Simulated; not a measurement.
# Quasiparticle gap of CsAuBr3 (I4/mmm)

How far does one-shot GW move the LDA gap of CsAuBr3 (I4/mmm)?

Program: an electronic-structure code. Level of theory: LDA, then G0W0 on it, plane waves, PAW. Results are calculated unless marked as measured.

Report form: the programs' logs are mostly left out.

In doubt: one-shot GW on d or f shells is unsure (step 3), so the values of those runs are not to be relied on; masses and optical values from hybrid runs of this build are listed as unsure (in some of the runs), which bears on the screening that GW takes from such a start.

## (1) Starting point

Symmetry: I4/mmm, No. 139, tetragonal system. The conventional cell has a = 7.759 Å, b = 7.759 Å, c = 11.308 Å, α = 90.00°, β = 90.00°, γ = 90.00°. Nearest to Cs lie 12 Br at 3.90 to 3.95 Å. Nearest to Au lie 4 Br at 2.44 Å. Au has 6 Br at 2.40 to 3.05 Å nearest. Nearest to Br lie 2 Au at 2.44 to 3.05 Å and 4 Cs at 3.95 Å. Nearest to Br lie 2 Au at 2.40 to 3.25 Å and 4 Cs at 3.90 Å. Farther neighbours and most contacts between anions are not listed.

The cell and positions come from the Crystallography Open Database and are kept as given unless a step says otherwise. Spin-orbit coupling is left out unless a step names it. The default PAW set here is soft_2. Its files were made with PBE.

## (2) The LDA band structure

Levels along a band path and on the mesh show where this functional puts the band edges.

This step: DFT, LDA, plane waves, PAW.

input.yaml reads:

```yaml
crystal:
  lattice:
    - [-3.8796, 3.8796, 5.65395]
    - [3.8796, -3.8796, 5.65395]
    - [3.8796, 3.8796, -5.65395]
  atoms:
    - { symbol: Cs, position: [0.75, 0.25, 0.5] }
    - { symbol: Cs, position: [0.25, 0.75, 0.5] }
    - { symbol: Au, position: [0.0, 0.0, 0.0] }
    - { symbol: Au, position: [0.5, 0.5, 0.0] }
    - { symbol: Br, position: [0.222, 0.222, 0.444] }
    - { symbol: Br, position: [0.222, 0.778, 0.0] }
    - { symbol: Br, position: [0.778, 0.778, 0.556] }
    - { symbol: Br, position: [0.778, 0.222, 0.0] }
    - { symbol: Br, position: [0.7122, 0.7122, 0.0] }
    - { symbol: Br, position: [0.2878, 0.2878, 0.0] }
kpoints:
  mp_grid: { grid: [4, 4, 4] }
  band_path:
    path:
      - [[0.0, 0.0, 0.0], [0.0, 0.0, 0.5], [0.25, 0.25, 0.25], [0.0, 0.5, 0.0], [0.0, 0.0, 0.0], [0.5, 0.5, -0.5], [0.36770908, 0.63229092, -0.36770908]]
      - [[-0.36770908, 0.36770908, 0.36770908], [0.0, 0.0, 0.0]]
      - [[0.0, 0.0, 0.5], [-0.23541817, 0.23541817, 0.5]]
      - [[0.5, 0.5, -0.23541817], [0.5, 0.5, -0.5]]
    npoints: 10
hamiltonian:
  xc: lda
scf:
  occupations: { method: fermi_dirac, width: 0.02 }
  n_extra_bands: 7
output:
  eigenvalues: true
```

Run with:

```sh
> dft run input.yaml --threads 16 --pin off --max-ram 82944MiB --backend cuda --events-out ev --progress --plain --runs-dir out --devices 1 --max-vram 78GiB
```

The job ended after 1.5 s (1 × NVIDIA GB200 (shared by 2 runs) with 16 threads of Arm Neoverse V2, shared host; peak memory 1.3 GiB).

This step gave:

```
filled bands         : 49
gap                  : 0.8576 eV
valence top at       : k = (-0.221, 0.221, 0.221)
conduction bottom at : k = (0.250, -0.250, 0.250)
least direct gap     : 0.8843 eV
```

Over mesh and path the gap is 0.858 eV, from k = (-0.221, 0.221, 0.221) to k = (0.250, -0.250, 0.250). The least direct gap found is 0.884 eV, at k = (-0.221, 0.221, 0.221). On the 4×4×4 mesh alone the same run gives 0.897 eV, so that mesh misses an edge of LDA: 0.897 − 0.858 = +0.039 eV.

Electronic bands along the path, in eV, zero at the top of the highest nominally filled band:

```tsv
point	band 46	band 47	band 48	band 49	band 50	band 51	band 52	band 53
Γ	-0.75	-0.55	-0.42	-0.42	1.75	2.86	4.21	4.78
halfway	-0.73	-0.57	-0.44	-0.38	1.40	3.19	4.76	5.16
X	-0.94	-0.76	-0.67	-0.45	1.86	4.38	5.52	5.68
halfway	-0.92	-0.76	-0.70	-0.52	1.77	4.27	5.22	5.67
P	-0.97	-0.76	-0.66	-0.66	1.68	4.16	5.08	6.05
halfway	-0.85	-0.76	-0.66	-0.62	1.40	3.83	4.34	5.67
N	-0.79	-0.76	-0.56	-0.09	0.87	3.57	3.79	5.35
halfway	-0.67	-0.57	-0.50	-0.25	1.31	2.95	4.57	4.69
Γ	-0.75	-0.55	-0.42	-0.42	1.75	2.86	4.21	4.78
halfway	-0.92	-0.57	-0.57	-0.56	1.75	3.03	4.57	5.28
M	-1.03	-0.57	-0.57	-0.56	1.75	4.30	5.31	5.76
halfway	-0.98	-0.60	-0.59	-0.57	1.61	4.33	5.19	5.41
S	-0.69	-0.62	-0.58	-0.56	1.28	4.40	4.51	5.63
jump to S0	-0.69	-0.62	-0.58	-0.56	1.28	4.40	4.51	5.63
halfway	-0.77	-0.56	-0.48	-0.02	1.00	3.09	4.67	5.02
Γ	-0.75	-0.55	-0.42	-0.42	1.75	2.86	4.21	4.78
jump to X	-0.94	-0.76	-0.67	-0.45	1.86	4.38	5.52	5.68
halfway	-0.93	-0.76	-0.66	-0.49	1.64	4.43	5.12	5.63
R	-0.73	-0.63	-0.55	-0.43	1.26	4.57	4.66	5.93
jump to G	-0.73	-0.63	-0.55	-0.43	1.26	4.57	4.66	5.93
halfway	-0.75	-0.63	-0.59	-0.58	1.48	4.37	5.06	5.50
M	-1.03	-0.57	-0.57	-0.56	1.75	4.30	5.31	5.76
```

## (3) One-shot GW

G0W0 replaces the xc potential by a self-energy built once from the orbitals of the start. Levels are corrected in the window of bands that the input names, at points of the mesh.

This step: G0W0 on LDA, plane waves, PAW.

input.yaml reads:

```yaml
crystal:
  lattice:
    - [-3.8796, 3.8796, 5.65395]
    - [3.8796, -3.8796, 5.65395]
    - [3.8796, 3.8796, -5.65395]
  atoms:
    - { symbol: Cs, position: [0.75, 0.25, 0.5] }
    - { symbol: Cs, position: [0.25, 0.75, 0.5] }
    - { symbol: Au, position: [0.0, 0.0, 0.0] }
    - { symbol: Au, position: [0.5, 0.5, 0.0] }
    - { symbol: Br, position: [0.222, 0.222, 0.444] }
    - { symbol: Br, position: [0.222, 0.778, 0.0] }
    - { symbol: Br, position: [0.778, 0.778, 0.556] }
    - { symbol: Br, position: [0.778, 0.222, 0.0] }
    - { symbol: Br, position: [0.7122, 0.7122, 0.0] }
    - { symbol: Br, position: [0.2878, 0.2878, 0.0] }
kpoints:
  mp_grid: { grid: [4, 4, 4] }
hamiltonian:
  xc: lda
  pseudopotentials: { kind: paw, source: dft }
scf:
  occupations: { method: fixed }
gw:
  n_empty_bands: 2873
  ecut_chi: 240.0
  qp_bands: [v3, c3]
  qp_kpoints: band_edges
  screening: { model: contour_deformation }
```

The job ended after 8.4 min (1 × NVIDIA GB200 (shared by 2 runs) with 16 threads; peak memory 37 GiB; 19 min of CPU time).

This step gave:

```yaml
bands_summed: 2952
rpa_eps_infinity_on_this_mesh_eigenvalues: 3.897, 11.72, 11.72
plane_waves_in_the_screening_matrix: 2799
q_points_in_the_mesh: 64
g0w0_gap_over_the_corrected_points: 1.614 eV
k_of_the_valence_top: 0.25, -0.25, 0.25
k_of_the_conduction_bottom: 0.25, -0.25, 0.25
starting_gap_on_the_mesh: 0.9012 eV
z_at_the_valence_top: 0.7092
z_at_the_conduction_bottom: 0.7181
least_direct_g0w0_gap_over_the_corrected_points: 1.614 eV
```

Over all 13 irreducible mesh points the G0W0 gap is 1.614 eV, direct, at k = (0.250, -0.250, 0.250). The LDA gap of this run on the mesh is 0.901 eV. The two states that bound the G0W0 gap lie that far apart at the start, so the correction of the gap is 1.614 − 0.901 = +0.713 eV. The start of this run differs from the step before in files (soft_2 PAW and hard PAW) and plane-wave cutoff (420 eV and 680 eV). The program marks 26 of the 78 corrected levels as in doubt (energies apart, Σc rises), neither edge state among them.

Labels follow the order of the start: v1 is the top filled band, c1 the lowest empty one; levels that stay degenerate share a row, the window can cut a multiplet, doubted levels are not marked in this list, bands outside the window were not corrected, and the list may be a part of the corrected levels. The levels before and after the correction (eV, zero at the valence-band top of each column):

```tsv
	conduction bottom	valence top
Kohn-Sham	0.90	0.00
G0W0	1.61	0.00
```

```tsv
	level	occupation	energy (eV)
Kohn-Sham	(0.25 -0.25 0.25) v3	2	-0.568
Kohn-Sham	(0.25 -0.25 0.25) v2	2	-0.469
Kohn-Sham	(0.25 -0.25 0.25) v1	2	0.000
Kohn-Sham	(0.25 -0.25 0.25) c1	0	0.901
Kohn-Sham	(0.25 -0.25 0.25) c2	0	3.480
Kohn-Sham	(0.25 -0.25 0.25) c3	0	4.697
G0W0	(0.25 -0.25 0.25) v3	2	-0.852
G0W0	(0.25 -0.25 0.25) v2	2	-0.765
G0W0	(0.25 -0.25 0.25) v1	2	0.000
G0W0	(0.25 -0.25 0.25) c1	0	1.614
G0W0	(0.25 -0.25 0.25) c2	0	4.508
G0W0	(0.25 -0.25 0.25) c3	0	5.722
```

The parts of the quasiparticle energy for the two states that bound the G0W0 gap, in eV on the run's own scale (QP = start + Σx + Σc − Vxc, with Σc at the quasiparticle energy):

```tsv
edge	k	band	start	Σx	Σc	Vxc	Z	QP
valence top	(0.250, -0.250, 0.250)	79	5.177	−22.812	1.485	−20.777	0.709	4.627
conduction bottom	(0.250, -0.250, 0.250)	80	6.078	−18.351	−2.303	−20.816	0.718	6.241
```

## (4) Spin-orbit coupling in LDA

This run has two-component orbitals with spin-orbit coupling.

This step: DFT, LDA with spin-orbit coupling, plane waves, PAW.

Edit input.yaml of step 3 so:

```diff
@@ -18,12 +18,24 @@
   mp_grid: { grid: [4, 4, 4] }
+  band_path:
+    path:
+      - [0.0, 0.0, 0.0]
+      - [0.0, 0.0, 0.5]
+      - [0.25, 0.25, 0.25]
+      - [0.0, 0.5, 0.0]
+      - [0.5, 0.5, -0.5]
+      - [0.36770908, 0.63229092, -0.36770908]
+      - [-0.36770908, 0.36770908, 0.36770908]
+      - [-0.23541817, 0.23541817, 0.5]
+      - [-0.220625448, 0.220625448, 0.220625448]
+      - [0.25, -0.25, 0.25]
+    npoints: 1
 hamiltonian:
   xc: lda
-  pseudopotentials: { kind: paw, source: dft }
 scf:
-  occupations: { method: fixed }
-gw:
-  n_empty_bands: 2873
-  ecut_chi: 240.0
-  qp_bands: [v3, c3]
-  qp_kpoints: band_edges
-  screening: { model: contour_deformation }
+  occupations: { method: fermi_dirac, width: 0.02 }
+  n_extra_bands: 14
+magnetization:
+  noncollinear: true
+  spin_orbit: true
+output:
+  eigenvalues: true
```

Run time: 2.8 s. Hardware: 1 × NVIDIA GB200 (shared by 2 runs) with 16 threads; peak memory 1.5 GiB.

Numbers from this step:

| Quantity | Value |
| --- | --- |
| gap | 0.8162 eV |
| valence top at | k = (-0.221, 0.221, 0.221) |
| conduction bottom at | k = (0.250, -0.250, 0.250) |
| least direct gap | 0.8441 eV |

Over mesh and listed points the gap is 0.816 eV, from k = (-0.221, 0.221, 0.221) to k = (0.250, -0.250, 0.250). The least direct gap found is 0.844 eV, at k = (-0.221, 0.221, 0.221). On the 4×4×4 mesh alone the same run gives 0.851 eV, so that mesh misses an edge of LDA+SOC: 0.851 − 0.816 = +0.035 eV. LDA+SOC against LDA: 0.816 − 0.858 = −0.042 eV, with the same mesh, set of files (read in its fully relativistic form for the spin-orbit run) and cutoff, and both edges at the same k points. The spin-orbit run sees mesh and listed points alone, so its gap is an upper bound: the coupling can move an edge off these points, and the change over the zone, its sign included where it is small, is not known.

## (5) Side by side

Each gap is the least one over the points named; times are wall times on shared hosts, not benchmarks. A G0W0 time includes the run's own self-consistent start. Runs with listed points see these and the mesh alone, so an edge that moves elsewhere is missed. Rows marked * are further runs, not shown as steps, whose inputs differ from the G0W0 step on the same start in the columns given; solver thresholds can differ too.

```tsv
level	mesh	files, cutoff	bands summed, screening	points	gap (eV)	valence top	conduction bottom	least direct gap (eV)	time
LDA	4×4×4	soft_2 PAW, 420 eV	-	mesh and path	0.858	(-0.221, 0.221, 0.221)	(0.250, -0.250, 0.250)	0.884	1.5 s
LDA+SOC	4×4×4	soft_2 PAW, 420 eV	-	mesh and listed points	0.816	(-0.221, 0.221, 0.221)	(0.250, -0.250, 0.250)	0.844	2.8 s
G0W0@LDA*	4×4×4	hard PAW, 680 eV	851, 100 eV	all 13 irreducible mesh points	1.627	(0.250, -0.250, 0.250)	(0.250, -0.250, 0.250)	1.627	58 s
G0W0@LDA*	4×4×4	hard PAW, 680 eV	1643, 160 eV	all 13 irreducible mesh points	1.626	(0.250, -0.250, 0.250)	(0.250, -0.250, 0.250)	1.626	3.1 min
G0W0@LDA	4×4×4	hard PAW, 680 eV	2952, 240 eV	all 13 irreducible mesh points	1.614	(0.250, -0.250, 0.250)	(0.250, -0.250, 0.250)	1.614	8.4 min
G0W0@LDA*	6×6×6	hard PAW, 680 eV	851, 100 eV	25 of 30 irreducible mesh points	1.662	(0.167, -0.333, 0.333)	(0.167, -0.333, 0.333)	1.662	7.6 min
```

## (6) Outcome

| Quantity | Value |
| --- | --- |
| LDA gap over mesh and path | 0.858 eV, from k = (-0.221, 0.221, 0.221) to k = (0.250, -0.250, 0.250) |
| G0W0@LDA gap over all 13 irreducible mesh points | 1.614 eV, direct, at k = (0.250, -0.250, 0.250) |
| LDA+SOC gap over mesh and listed points | 0.816 eV |
| estimated limit in bands and cutoff, on this mesh | 1.599 eV |
| GW settings | 4×4×4 mesh, 2873 empty bands, screening to 240 eV, hard PAW files |
| known limits | finite bands, screening cutoff and k mesh; no spin-orbit coupling in G0W0; d shells not analysed |

What this shows: Over all 13 irreducible mesh points the G0W0 gap is 1.614 eV, direct, at k = (0.250, -0.250, 0.250). The LDA gap of this run on the mesh is 0.901 eV. The two states that bound the G0W0 gap lie that far apart at the start, so the correction of the gap is 1.614 − 0.901 = +0.713 eV. The valence state moves by 4.627 − 5.177 = −0.550 eV and the conduction state by 6.241 − 6.078 = +0.163 eV, on the run's own scale; with 851 bands the edge states move by −0.221 and +0.505 eV, so the split between the edges depends on the bands and cutoff. Over mesh and path, LDA puts the valence top at k = (-0.221, 0.221, 0.221), where no G0W0 correction was computed. The G0W0 gap over the whole zone is therefore not known from this run; at its settings it can only be equal to or under the 1.614 eV found, and no correction is carried over from another point. For the start itself the gap is 0.858 eV over mesh and path and 0.901 eV on the mesh of the G0W0 run, in runs that differ in files (soft_2 PAW and hard PAW) and plane-wave cutoff (420 eV and 680 eV). From 851 bands and 100 eV to 2952 bands and 240 eV the gap moves by 1.614 − 1.627 = −0.013 eV (rung by rung 1.627, 1.626, 1.614 eV); bands and screening cutoff rise together, so their parts are not told apart. A line in one over the bands through the two highest rungs gives 1.614 + (1.614 − 1.626) × 1643 / (2952 − 1643) = 1.599 eV, and through the pair below 1.626 + (1.626 − 1.627) × 851 / (1643 − 851) = 1.625 eV. The two agree within 0.03 eV and the same two states bound the gap in each rung, so 1.599 eV is taken as an estimate of the limit on this mesh. With the 6×6×6 mesh in place of the 4×4×4 mesh and all else as in the G0W0@LDA row with 851 bands, the gap differs by 1.662 − 1.627 = +0.035 eV, and that of the start by 0.917 − 0.901 = +0.016 eV; an edge lies at another k point, so this need not be the shift of one pair of states. G0W0 on other starts in this series, not shown as steps and not all at these settings: 2.013 eV on HSE06 (4×4×4, hard PAW, 1643 bands, 160 eV). LDA+SOC against LDA: 0.816 − 0.858 = −0.042 eV, with the same mesh, set of files (read in its fully relativistic form for the spin-orbit run) and cutoff, and both edges at the same k points. The spin-orbit run sees mesh and listed points alone, so its gap is an upper bound: the coupling can move an edge off these points, and the change over the zone, its sign included where it is small, is not known. What spin-orbit coupling does to the G0W0 levels was not computed, so no sum with the G0W0 gap is formed. For the G0W0 step: the program marks 26 of the 78 corrected levels as in doubt (energies apart, Σc rises), neither edge state among them. The G0W0 runs are scalar-relativistic. One-shot GW is known to converge slowly in bands for compounds with shallow d shells. The cell holds Au; the filling of the d shell and its place against the gap were not analysed here. G0W0 is shown with one set of atomic data (hard PAW), so the error from the files is not known here.

[Paths, hosts, dates, memory and timing lines, banners, echoed tables and standing remarks are left out of the program output.]

[Logs are printed without paths, hosts, clocks, repeated set-up lines and the standing remarks that a program may print on its own settings, such as how far it seeks lower states.]

[Runs of the session that timed out or met a known fault of the program may be left out.]

[Cells called generated may have been cut or substituted from an entry of the Crystallography Open Database or the Materials Project.]

[Hosts, paths, dates, database ids (printed as entryN), source tags and the programs' standing remarks are cut or masked in the printed files.]

[Where an RPA ε∞ is given, it is that of the G0W0 mesh and is not shown converged in it. Names of k-points follow the symmetry that the program found, which can be lower than the space group named. Band edges on a path are those of the sampled points; other points can move an edge, and change direct to indirect where valleys lie close.]

[Hybrid gaps are those of their k-mesh and are not shown converged in it.]
